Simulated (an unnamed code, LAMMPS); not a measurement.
## Amorphous SiO1.8 (140 atoms) in motion

Aim: follow amorphous SiO1.8 (140 atoms) for a short time with forces from DFT, then look at structure and electrons in the last frame.

Program: the unnamed code. Level of theory: Kohn-Sham DFT, PBE, PAW (set soft_2), plane waves. Results are calculated unless marked as measured.

## (1) The starting structure

The cell holds 140 atoms: 50 Si and 90 O. Its edges and angles: a = 13.095 Å, b = 13.095 Å, c = 13.095 Å, α = 90.0°, β = 90.0°, γ = 90.0°. 140 atoms (50 Si, 90 O) placed at random at 2.1 g/cm³, melted at 5000 K for 10 ps at fixed volume with the Tersoff Si-O potential (Munetoh et al., Comput. Mater. Sci. 39, 334 (2007)). Quenched from 3800 K to 300 K at 100 K/ps and fixed volume, annealed at 2000 K for 20 ps, held 5 ps.

What the set-up can't give: The quench rate of 100 K/ps is orders of magnitude faster than experiment, which tends to freeze in extra defects. The network of bonds at the start is that of the classical potential that made the cell. Sampling is at Γ alone, for a cell whose shortest periodic width is 13 Å.

## (2) Single point at the start

The forces at the start show how far the geometry lies from a minimum of this functional.

The input, input.yaml:

```yaml
crystal:
  lattice:
    - [13.0955, 0.0, 0.0]
    - [0.0, 13.0955, 0.0]
    - [0.0, 0.0, 13.0955]
  atoms:
    - { symbol: Si, position: [0.99887, 0.79146, 0.74543] }
    - { symbol: Si, position: [0.12739, 0.83423, 0.97283] }
    - { symbol: Si, position: [0.42231, 0.40978, 0.40101] }
    - { symbol: Si, position: [0.11593, 0.38853, 0.46769] }
    [... 130 atom lines left out ...]
    - { symbol: O, position: [0.93553, 0.76886, 0.63477] }
    - { symbol: O, position: [0.56669, 0.88214, 0.75546] }
    - { symbol: O, position: [0.77786, 0.103, 0.6193] }
    - { symbol: O, position: [0.8819, 0.17136, 0.4504] }
    - { symbol: O, position: [0.07809, 0.689, 0.74138] }
    - { symbol: O, position: [0.59547, 0.96463, 0.94492] }
kpoints:
  mp_grid: { grid: [1, 1, 1] }
hamiltonian:
  xc: pbe
scf:
  occupations: { method: gaussian, width: 0.025 }
output:
  forces: true
```

On the command line:

```bash
$ dft run input.yaml --threads 4 --pin off --max-ram 8192MiB --backend cpu --events-out ev --progress --plain --runs-dir out
```

Run time: 39 s. Hardware: 4 threads of Arm Neoverse V2, shared host; peak memory 2.9 GiB.

Numbers from this run:

```yaml
free_energy: -82919.8785 eV
free_energy_per_atom: -592.2848 eV/atom
scf_cycles: 21
r_m_s_force_component: 1.825 eV/Å
longest_force: 7.85 eV/Å
fermi_energy: 5.018 eV
```

The r.m.s. force component of 1.8 eV/Å sets the starting point.

Neighbours are counted within 2.16 Å (O-Si), 2.51 Å (Si-Si).

Length of the force by element and coordination:

```
element  coordination  atoms  mean length of the force (eV/Å)  spread  least  most
      O           all     90                             2.34    1.61  0.350  7.85
      O             2     80                             2.35    1.68  0.350  7.85
      O             3     10                             2.31   0.953  0.565  3.38
     Si           all     50                             3.44    1.26   1.08  6.67
     Si             3      9                             3.04    1.02   1.44  5.29
     Si             4     36                             3.49    1.21   1.08  5.70
     Si             5      5                             3.79    1.75   2.02  6.67
```

## (3) Dynamics started at 400 K

A Nosé–Hoover thermostat steers the temperature while disturbing the dynamics little. The time step is 1.0 fs.

input.yaml: that of step 2 with these lines changed.

```diff
@@ -15 +15,8 @@
   forces: true
+md:
+  timestep: 1.0
+  n_steps: 70
+  ensemble: nvt_nose_hoover
+  temperature: 400
+  initial_velocities: maxwell_boltzmann
+  seed: 2968
```

The job ended after 33 min (4 threads; peak memory 3.3 GiB; 2.1 h of CPU time).

The program notes that it switched symmetry off.

The trajectory, sampled:

```
time (fs)  T (K)  potential (meV/atom)  conserved (meV/atom)
      0.0    400                   0.0                  0.00
      5.0    672                 -35.2                 -0.20
      9.0    997                 -77.3                 -0.33
     14.0   1234                -109.0                 -0.18
     19.0   1488                -145.4                 -0.35
     23.0   1484                -149.5                 -0.29
     28.0   1345                -138.6                 -0.19
     33.0   1334                -143.9                 -0.21
     37.0   1396                -157.1                 -0.28
     42.0   1408                -164.9                 -0.28
     47.0   1377                -166.8                 -0.25
     51.0   1398                -174.4                 -0.30
     56.0   1396                -180.8                 -0.28
     61.0   1425                -191.9                 -0.28
     65.0   1488                -206.5                 -0.35
     70.0   1467                -212.6                 -0.38
```

Mean square displacement from the first frame to the last: Si 0.24 Å², O 0.27 Å².

Mean square displacement against time lag:

```
time lag (fs)   O (Å²)  Si (Å²)
          1.0   1.9e-4   1.3e-4
          2.0   7.4e-4   5.2e-4
          3.0  0.00167  0.00117
          5.0  0.00461  0.00325
          6.0  0.00661  0.00466
          8.0   0.0116  0.00820
          9.0   0.0145   0.0103
         10.0   0.0177   0.0126
         12.0   0.0249   0.0179
         13.0   0.0288   0.0208
         15.0   0.0372   0.0270
         16.0   0.0417   0.0304
         18.0   0.0509   0.0374
         19.0   0.0556   0.0411
         20.0   0.0605   0.0449
         22.0   0.0703   0.0528
         23.0   0.0753   0.0568
         25.0   0.0852   0.0650
         26.0   0.0902   0.0692
         27.0   0.0952   0.0734
         29.0    0.105   0.0819
         30.0    0.110   0.0863
         32.0    0.120   0.0949
         33.0    0.125   0.0993
         35.0    0.134    0.108
```

Over the second half of 70 fs the temperature averages 1417 K, rising from about 1401 to 1479 K (means over the first and last quarter of that half). The conserved energy stays within 0.39 meV/atom. From first frame to last O has the largest mean square displacement, 0.27 Å² at the end; the farthest move is 1.26 Å. The mean temperature of 1417 K lies well off the 400 K of the input, so the thermostat hasn't yet brought the run to equilibrium. The count of bonds goes from 193 in the first frame to 185 in the last, by one set of cutoffs: 9 pairs passed out of them and 1 came within. The run spans 0.07 ps, too short for its means to be equilibrium values.

## (4) Structure statistics late in the run

The g(r) is a mean over the second half; what follows it is taken at the last frame.

Bonds before and after, by the cutoffs listed below:

```
 pair  bonds before  bonds after  mean before (Å)  mean after (Å)  spread before (Å)  spread after (Å)
 O-Si           190          183            1.676           1.687              0.054             0.097
Si-Si             3            2            2.350           2.338              0.042             0.040
```

Density 2.10 g/cm³, 16.04 Å³ an atom.

Mean of 13 frames. g(r), total and by pair (bins of 0.2 Å):

```
r (Å)  total   O-O  O-Si  Si-Si
 1.50   0.91  0.00  2.00   0.00
 1.70   4.20  0.00  9.15   0.00
 1.90   0.63  0.00  1.38   0.00
 2.10   0.11  0.03  0.22   0.01
 2.30   0.22  0.40  0.05   0.30
 2.50   0.91  2.00  0.10   0.28
 2.70   1.40  3.25  0.10   0.12
 2.90   1.17  2.02  0.33   1.43
 3.10   0.98  0.85  0.54   2.95
 3.30   0.86  0.64  0.72   2.06
 3.50   0.82  0.51  1.12   0.80
 3.70   0.90  0.58  1.27   0.58
 3.90   1.08  0.71  1.52   0.68
 4.10   1.12  0.81  1.55   0.63
 4.30   1.10  0.86  1.42   0.74
 4.50   1.09  1.01  1.14   1.16
 4.70   0.96  1.15  0.78   1.01
 4.90   0.97  1.23  0.71   1.11
 5.10   1.08  1.35  0.82   1.10
 5.30   0.96  1.16  0.79   0.98
 5.50   0.94  1.04  0.81   1.03
 5.70   0.88  0.86  0.87   1.01
 5.90   0.98  0.85  1.07   1.13
 6.10   0.97  0.84  1.08   0.98
 6.30   1.03  0.93  1.17   0.87
```

Bonds by pair of elements; cutoffs follow the first minimum of g(r), held within bounds set by covalent radii, and pairs that aren't listed don't count as bonded:

```
pair A-B  cutoff (Å)  bonds  mean length (Å)  spread (Å)  shortest (Å)  B about A  A about B
    O-Si        2.16    183             1.69       0.097          1.51       2.03       3.66
   Si-Si        2.51      2             2.34        0.04          2.30       0.08       0.08
```

How many atoms have how many bonded neighbours:

```
element  mean  1   2  3   4  5
      O  2.03  1  85  4   0  0
     Si  3.74  0   4  8  35  3
```

Bond angles (no mean is given where the spread exceeds 20°):

```
  angle  count  mean (°)  spread (°)
 O-Si-O    256       109        14.6
Si-O-Si     97       140        16.4
O-Si-Si     12       106        12.7
```

Oxygen atoms by the number of network formers (Si, P, Ge, B, Al, As, Ga) bound to them:

```
network formers bound to O  O atoms  per cent
                         0        0         0
                         1        1       1.1
                         2       85      94.4
                         3        4       4.4
```

Network units: each former by its oxygen neighbours and how many of them bridge to another former:

```
former  O neighbours  bridging O  atoms
    Si             2           2      4
    Si             3           3     12
    Si             4           3      1
    Si             4           4     30
    Si             5           5      3
```

Bond length by coordination (bonds to H left out):

```
element  coordination  atoms  mean bond length (Å)
      O             1      1                  1.72
      O             2     85                  1.68
      O             3      4                  1.85
     Si             2      4                  1.70
     Si             3      8                  1.71
     Si             4     35                  1.69
     Si             5      3                  1.77
```

Rings of the network by King's shortest-path rule, up to 12 atoms, one path for each pair of neighbours; H, halogens, alkali and alkaline-earth atoms are left out, and the last column divides by all other atoms, bonded or not:

```
ring size (atoms)  rings  per network atom
                5      1             0.007
                6      4             0.029
                7      1             0.007
                8     12             0.086
                9      3             0.021
               10     12             0.086
               11      1             0.007
               12     20             0.143
```

For some of the pairs, g(r) has its first main peak near 2.7 Å (O-O), 1.7 Å (O-Si) and 3.1 Å (Si-Si). With the cutoffs above, 94 % of O atoms have 2 and 70 % of Si atoms have 4 bonded neighbours. The O-Si-O angle averages 109° with a spread of 15°. 94 % of the oxygens bridge two formers (Si) and 1 % are non-bridging; 4 % join three. The commonest Si unit has 4 oxygens, 4 of them shared with other formers (30 of 50 atoms). Bonds at O atoms with 2 neighbours average 1.68 Å, against 1.85 Å at those with 3. Rings of 12 atoms are the most common (37 % of those counted); sizes run from 5 to 12, where the search stops.

## (5) Single point at the last frame

The last frame is solved once more, with the analyses that the dynamics left out.

The input, input.yaml:

```yaml
crystal:
  lattice:
    - [13.0955, 0.0, 0.0]
    - [0.0, 13.0955, 0.0]
    - [0.0, 0.0, 13.0955]
  atoms:
    - { symbol: Si, position: [0.97748, 0.78423, 0.73445] }
    - { symbol: Si, position: [0.13542, 0.90232, 0.93041] }
    - { symbol: Si, position: [0.43331, 0.44772, 0.45849] }
    - { symbol: Si, position: [0.13567, 0.39964, 0.4652] }
    [... 130 atom lines left out ...]
    - { symbol: O, position: [0.91492, 0.7501, 0.63118] }
    - { symbol: O, position: [0.51826, 0.90419, 0.77469] }
    - { symbol: O, position: [0.81076, 0.09737, 0.63239] }
    - { symbol: O, position: [0.92242, 0.18597, 0.45991] }
    - { symbol: O, position: [0.06419, 0.67958, 0.73972] }
    - { symbol: O, position: [0.61872, 0.98901, 0.95388] }
kpoints:
  mp_grid: { grid: [1, 1, 1] }
hamiltonian:
  xc: pbe
scf:
  occupations: { method: gaussian, width: 0.025 }
output:
  forces: true
  stress: true
  populations: intrinsic
  dos:
    method: { smearing: { sigma: 0.08 } }
    de: 0.1
    projected: { site_lists: { O: [O], Si: [Si] } }
  eigenvalues: true
  write_density: true
  write_potential: true
  volumetric_format: npy
```

It took 52 s on 4 threads; peak memory 3 GiB; 3.4 min of CPU time.

The program notes that the exchange-correlation potential is rough where the density is thin.

The run gave:

* free energy: -82949.6371 eV
* free energy per atom: -592.4974 eV/atom
* SCF cycles: 10
* pressure: -3.659 GPa
* r.m.s. force component: 1.35 eV/Å
* longest force: 5.208 eV/Å
* Fermi energy: 3.492 eV
* gap (highest filled to lowest empty level): 0.783 eV

Neighbours are counted within 2.16 Å (O-Si), 2.51 Å (Si-Si), the cutoffs taken from the dynamics.

Length of the force by element and coordination:

```
element  coordination  atoms  mean length of the force (eV/Å)  spread  least   most
      O           all     90                             1.89   0.979  0.117   4.53
      O             1      1                            0.713       0  0.713  0.713
      O             2     85                             1.92   0.990  0.117   4.53
      O             3      4                             1.46   0.401  0.830   1.88
     Si           all     50                             2.45    1.07  0.458   5.21
     Si             2      4                             2.97    1.10   1.15   3.93
     Si             3      8                             2.49   0.983   1.08   4.07
     Si             4     35                             2.35    1.09  0.458   5.21
     Si             5      3                             2.89   0.466   2.28   3.41
```

Intrinsic-atomic-orbital charges by element and coordination:

```
element  coordination  atoms  mean charge (e)  spread   least    most
      O           all     90           -0.856   0.025  -0.911  -0.792
      O             1      1           -0.871       0  -0.871  -0.871
      O             2     85           -0.858  0.0231  -0.911  -0.803
      O             3      4           -0.806  0.0093  -0.818  -0.792
     Si           all     50             1.54   0.285   0.836    1.77
     Si             2      4            0.929  0.0856   0.868    1.08
     Si             3      8             1.28   0.307   0.836    1.72
     Si             4     35             1.66   0.140    1.23    1.77
     Si             5      3             1.69  0.0063    1.68    1.70
```

Density of states as counts of states in windows of 1 eV (from the Fermi level), total and the larger projections:

```
from (eV)  to (eV)  total   O p  Si p  Si s
      -10       -9   32.7  22.6   3.8   4.9
       -9       -8   34.5  25.2   5.8   2.4
       -8       -7   56.1  42.4  10.8   1.2
       -7       -6   48.9  38.6   7.3   0.7
       -6       -5   72.8  61.8   6.4   0.8
       -5       -4   93.3  83.8   5.2   0.8
       -4       -3   93.3  86.7   3.4   0.6
       -3       -2   54.9  49.9   2.2   1.2
       -2       -1   19.6  14.8   2.2   1.8
       -1        0    9.3   3.2   2.3   3.4
        0        1    4.0   0.8   1.6   1.1
        1        2    5.3   0.8   2.4   1.3
        2        3   18.6   2.8   7.8   4.8
        3        4   28.1   3.9  13.0   5.6
        4        5   42.7   5.6  21.0   6.1
```

The curve was stored every 0.100 eV, coarse against its broadening of 0.08 eV, so these counts are rough.

Between -24 and -10 eV lie 225 more states.

The levels nearest the highest filled one (over half full), pooled over k-points and spins:

```
level less the highest filled one (eV)  occupation
                                -0.801           2
                                -0.615           2
                                -0.478           2
                                -0.328           2
                                -0.155           2
                                     0           2
                                 0.783           0
                                  1.11           0
                                  1.99           0
                                  2.16           0
                                  2.34           0
                                  2.49           0
```

Mean intrinsic-atomic-orbital charges: O -0.86, Si +1.54 e. The largest share in the top eV of filled states is O p (47 % of the projected weight), and in the lowest eV of empty states Si p (43 % of the projected weight).

## (6) Results

```json
{
 "mean temperature, second half": "1417 K",
 "temperature swing, second half": "38.9 K",
 "slope of the conserved energy against time, by least squares": "-2.174 meV/atom/ps",
 "free energy per atom": "-592.4974 eV/atom",
 "pressure": "-3.659 GPa",
 "r.m.s. force component": "1.35 eV/Å",
 "gap (highest filled to lowest empty level)": "0.783 eV",
 "wall time of the 3 DFT runs": "34 min"
}
```

In words: Over the second half of 70 fs the temperature averages 1417 K, rising from about 1401 to 1479 K (means over the first and last quarter of that half). The conserved energy stays within 0.39 meV/atom. The mean temperature of 1417 K lies well off the 400 K of the input, so the thermostat hasn't yet brought the run to equilibrium. The count of bonds goes from 193 in the first frame to 185 in the last, by one set of cutoffs: 9 pairs passed out of them and 1 came within. The run spans 0.07 ps, too short for its means to be equilibrium values. With the cutoffs above, 94 % of O atoms have 2 and 70 % of Si atoms have 4 bonded neighbours. 94 % of the oxygens bridge two formers (Si) and 1 % are non-bridging; 4 % join three.

The highest filled and lowest empty levels differ by 0.783 eV (at Γ alone); a semilocal functional tends to put such gaps too low. In a disordered cell it changes from sample to sample, and tail or defect levels can set it.

What to keep in mind: The starting topology of bonds comes from the classical model; in DFT 9 of its 193 bonded pairs passed out of the cutoffs and 1 came within them. The pressure of -3.7 GPa is that of one thermal frame at a volume set beforehand, without the kinetic term.

[Logs are printed without paths, hosts, clocks, repeated set-up lines and the standing remarks that a program may print on its own settings, such as how far it seeks lower states.]

[Hosts, paths, dates, database ids (printed as entryN), source tags and the programs' standing remarks are cut or masked in the printed files.]
